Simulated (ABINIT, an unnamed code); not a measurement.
# CaF2 (Fluorite): bands and cutoff in G0W0 with ABINIT

Aim: raise bands and screening cutoff together for CaF2 (Fluorite) and follow gap and time.

Calculated with ABINIT 10.8.3; PBE and many-body steps on it, plane waves.

Most raw output is cut from this account.

## 1. The starting structure

Symmetry: Fm-3m, No. 225, cubic system. The conventional cell has a = 5.462 Å, b = 5.462 Å, c = 5.462 Å, α = 90.00°, β = 90.00°, γ = 90.00°. Nearest to Ca lie 8 F at 2.37 Å. Nearest to F lie 4 Ca at 2.37 Å. Farther neighbours and most contacts between anions are not listed.

The cell and positions come from the Crystallography Open Database and are kept as given unless a step says otherwise.

## 2. Empty states on the mesh, 6×6×6 mesh, 385 bands

This step: ABINIT 10.8.3; DFT, PBE, plane waves, norm-conserving pseudopotentials.

The sums over transitions need many empty states on a uniform mesh; this step solves for them.

Contents of run.abi:

```
acell 3*1.0 Angstrom
rprim 
  -0.000000000000 2.731000000000 2.731000000000
  2.731000000000 0.000000000000 2.731000000000
  2.731000000000 2.731000000000 -0.000000000000
ntypat 2
znucl 20 9
natom 3
typat 1 2 2
xred 
  0.000000000000 0.000000000000 0.000000000000
  0.250000000000 0.250000000000 0.250000000000
  0.750000000000 0.750000000000 0.750000000000
pp_dirpath "pseudos"
pseudos "Ca.upf, F.upf"
ecut 36
ngkpt 6 6 6
nshiftk 1
shiftk 0 0 0
kptopt 1
chksymbreak 0
irdden 1
istwfk *1
nband 385
prtvol 0
optdriver 6
gwr_task "HDIAGO"
paral_kgb 0
occopt 1
indata_prefix "in"
outdata_prefix "out"
tmpdata_prefix "tmp"
```

Command:

```
OMP_NUM_THREADS=1 mpirun -n 4 abinit run.abi > log
```

Wall time 66 s (4 MPI ranks of Intel Xeon 6975P-C (Granite Rapids), shared host); peak memory 2 GiB.

Numbers from this step:

```
gap                                                           : 7.332 eV
k of the valence top                                          : 0.5, 0.5, 0
k of the conduction bottom                                    : 0, 0, 0
least direct gap                                              : 7.585 eV
k points computed                                             : 16
lowest point of the top converged band, above the valence top : 240.7299 eV
```

On this mesh the gap is 7.332 eV.

The density comes from a self-consistent run that is not shown.

## 3. Screening, 6×6×6 mesh, 57 bands, screening to 114.3 eV

The RPA dielectric matrix is built and inverted for each q.

This step: RPA screening on PBE, plane waves, norm-conserving pseudopotentials.

Changes to run.abi since step 2:

```diff
@@ -21,10 +21,11 @@
 chksymbreak 0
-irdden 1
 istwfk *1
-nband 385
-prtvol 0
-optdriver 6
-gwr_task "HDIAGO"
-paral_kgb 0
 occopt 1
+irdwfk 1
+optdriver 3
+nband 57
+ecuteps 4.2
+inclvkb 2
+awtr 1
+symchi 1
 indata_prefix "in"
```

The job ended after 40 s (4 MPI ranks; peak memory 0.83 GiB).

Numbers from this step:

| Property | Result |
| --- | --- |
| ε∞ with local fields, on this mesh, along the program's q direction | 2.176 |
| the same without local fields | 2.344 |
| plasma frequency | 28.50 eV |
| plane waves in the screening matrix | 113 |

Local fields lower ε∞ by 7 %.

## 4. 57 bands, 114.3 eV

The self-energy is evaluated for the states that the input lists, and the levels follow from it, in one-shot runs by the linearised quasiparticle equation.

This step: G0W0 on PBE, plane waves, norm-conserving pseudopotentials.

Changes to run.abi since step 3:

```diff
@@ -24,8 +24,17 @@
 irdwfk 1
-optdriver 3
+optdriver 4
 nband 57
+gwcalctyp 0
+ecutsigx 36
+symsigma 1
+nkptgw 2
+kptgw 
+  0.5000000000 0.5000000000 0.0000000000
+  0.0000000000 0.0000000000 0.0000000000
+bdgw 
+  10 14
+  10 15
 ecuteps 4.2
-inclvkb 2
-awtr 1
-symchi 1
+irdscr 1
+ppmodel 1
 indata_prefix "in"
```

Run time: 7.2 s. Hardware: 4 MPI ranks; peak memory 0.9 GiB; 28 s of CPU time.

Numbers from this step:

* G0W0 gap on the points computed: 10.29 eV
* starting gap on the mesh: 7.332 eV
* k of the valence top: 0.5, 0.5, 0
* k of the conduction bottom: 0, 0, 0
* Z at the valence top: 0.819
* Z at the conduction bottom: 0.892
* least direct G0W0 gap on the computed points: 10.61 eV

The gap on the mesh goes from 7.33 eV to 10.29 eV, a correction of +2.95 eV.

## 5. Screening, 6×6×6 mesh, 161 bands, screening to 212.2 eV

This step: RPA screening on PBE, plane waves, norm-conserving pseudopotentials.

Changes to run.abi since step 4:

```diff
@@ -24,17 +24,8 @@
 irdwfk 1
-optdriver 4
-nband 57
-gwcalctyp 0
-ecutsigx 36
-symsigma 1
-nkptgw 2
-kptgw 
-  0.5000000000 0.5000000000 0.0000000000
-  0.0000000000 0.0000000000 0.0000000000
-bdgw 
-  10 14
-  10 15
-ecuteps 4.2
-irdscr 1
-ppmodel 1
+optdriver 3
+nband 161
+ecuteps 7.8
+inclvkb 2
+awtr 1
+symchi 1
 indata_prefix "in"
```

Elapsed: 5.5 min, on 4 MPI ranks; peak memory 2 GiB.

Numbers from this step:

- ε∞ with local fields, on this mesh, along the program's q direction: 2.179
- the same without local fields: 2.365
- plasma frequency: 28.50 eV
- plane waves in the screening matrix: 283

## 6. 161 bands, 212.2 eV

This step: G0W0 on PBE, plane waves, norm-conserving pseudopotentials.

Changes to run.abi since step 5:

```diff
@@ -24,8 +24,17 @@
 irdwfk 1
-optdriver 3
+optdriver 4
 nband 161
+gwcalctyp 0
+ecutsigx 36
+symsigma 1
+nkptgw 2
+kptgw 
+  0.5000000000 0.5000000000 0.0000000000
+  0.0000000000 0.0000000000 0.0000000000
+bdgw 
+  10 14
+  10 15
 ecuteps 7.8
-inclvkb 2
-awtr 1
-symchi 1
+irdscr 1
+ppmodel 1
 indata_prefix "in"
```

Run time: 34 s. Hardware: 4 MPI ranks; peak memory 2 GiB.

This step gave:

* G0W0 gap on the points computed: 10.34 eV
* starting gap on the mesh: 7.332 eV
* k of the valence top: 0.5, 0.5, 0
* k of the conduction bottom: 0, 0, 0
* Z at the valence top: 0.813
* Z at the conduction bottom: 0.89
* least direct G0W0 gap on the computed points: 10.66 eV

Against G0W0 in ABINIT (6×6×6 mesh, 57 bands, screening to 114.3 eV, Godby-Needs plasmon pole), the gap moves by +0.056 eV.

## 7. Screening, 6×6×6 mesh, 377 bands, screening to 326.5 eV

This step: RPA screening on PBE, plane waves, norm-conserving pseudopotentials.

Changes to run.abi since step 6:

```diff
@@ -24,17 +24,8 @@
 irdwfk 1
-optdriver 4
-nband 161
-gwcalctyp 0
-ecutsigx 36
-symsigma 1
-nkptgw 2
-kptgw 
-  0.5000000000 0.5000000000 0.0000000000
-  0.0000000000 0.0000000000 0.0000000000
-bdgw 
-  10 14
-  10 15
-ecuteps 7.8
-irdscr 1
-ppmodel 1
+optdriver 3
+nband 377
+ecuteps 12
+inclvkb 2
+awtr 1
+symchi 1
 indata_prefix "in"
```

Wall time 21 min (4 MPI ranks); peak memory 4.5 GiB.

Numbers from this step:

```
ε∞ with local fields, on this mesh, along the program's q direction : 2.176
the same without local fields                                       : 2.367
plasma frequency                                                    : 28.50 eV
plane waves in the screening matrix                                 : 537
```

## 8. 377 bands, 326.5 eV

This step: G0W0 on PBE, plane waves, norm-conserving pseudopotentials.

Changes to run.abi since step 7:

```diff
@@ -24,8 +24,17 @@
 irdwfk 1
-optdriver 3
+optdriver 4
 nband 377
+gwcalctyp 0
+ecutsigx 36
+symsigma 1
+nkptgw 2
+kptgw 
+  0.5000000000 0.5000000000 0.0000000000
+  0.0000000000 0.0000000000 0.0000000000
+bdgw 
+  10 14
+  10 15
 ecuteps 12
-inclvkb 2
-awtr 1
-symchi 1
+irdscr 1
+ppmodel 1
 indata_prefix "in"
```

The job ended after 7 min (4 MPI ranks; peak memory 4.9 GiB; 28 min of CPU time).

This step gave:

* G0W0 gap on the points computed: 10.48 eV
* starting gap on the mesh: 7.332 eV
* k of the valence top: 0.5, 0.5, 0
* k of the conduction bottom: 0, 0, 0
* least direct G0W0 gap on the computed points: 10.80 eV

Against G0W0 in ABINIT (6×6×6 mesh, 161 bands, screening to 212.2 eV, Godby-Needs plasmon pole), the gap moves by +0.138 eV.

## 9. Side by side

Times are wall times on 4 MPI ranks of Intel Xeon 6975P-C (Granite Rapids), shared host, good to a factor of about two. A run's time includes the screening step that it read.

| run | mesh | bands | screening cutoff (eV) | DFT gap (eV) | gap on the mesh (eV) | direct (eV) | ε∞ used | time |
| --- | --- | --- | --- | --- | --- | --- | --- | --- |
| 57 bands, 114.3 eV | 6×6×6 | 57 | 114.3 | 7.332 | 10.285 | 10.606 | 2.18 | 47 s |
| 161 bands, 212.2 eV | 6×6×6 | 161 | 212.2 | 7.332 | 10.341 | 10.661 | 2.18 | 6 min |
| 377 bands, 326.5 eV | 6×6×6 | 377 | 326.5 | 7.332 | 10.479 | 10.795 | 2.18 | 28 min |

## 10. What came out

```yaml
57_bands_114p3_ev: 10.285 eV
161_bands_212p2_ev: 10.341 eV
377_bands_326p5_ev: 10.479 eV
known_limits: not at the basis limit
```

**Reading.** From the first rung to the last the gap moves by +0.19 eV for 36 times the time. The steps are not yet shrinking, so no limit is drawn. In the G0W0 runs levels were corrected at 2 k points alone, so a gap called «on the mesh» is the least over those, and an edge elsewhere would be missed.

[Paths, hosts, dates, memory and timing lines, banners, echoed tables and standing remarks are left out of the program output.]

[Logs are printed without paths, hosts, clocks, repeated set-up lines and the standing remarks that a program may print on its own settings, such as how far it seeks lower states.]

[Runs of the session that timed out or met a known fault of the program may be left out.]

[Hosts, paths, dates, database ids (printed as entryN), source tags and the programs' standing remarks are cut or masked in the printed files.]

[G0W0 gaps are taken among the corrected bands and points alone; a level outside them can change the order at an edge.]

[Where the unnamed code stands beside ABINIT at settings called matched, ABINIT's density can come from a denser mesh and the files from another edition; pairs whose starting gaps differed by over 0.03 eV were left out, so agreement reads better than it is.]
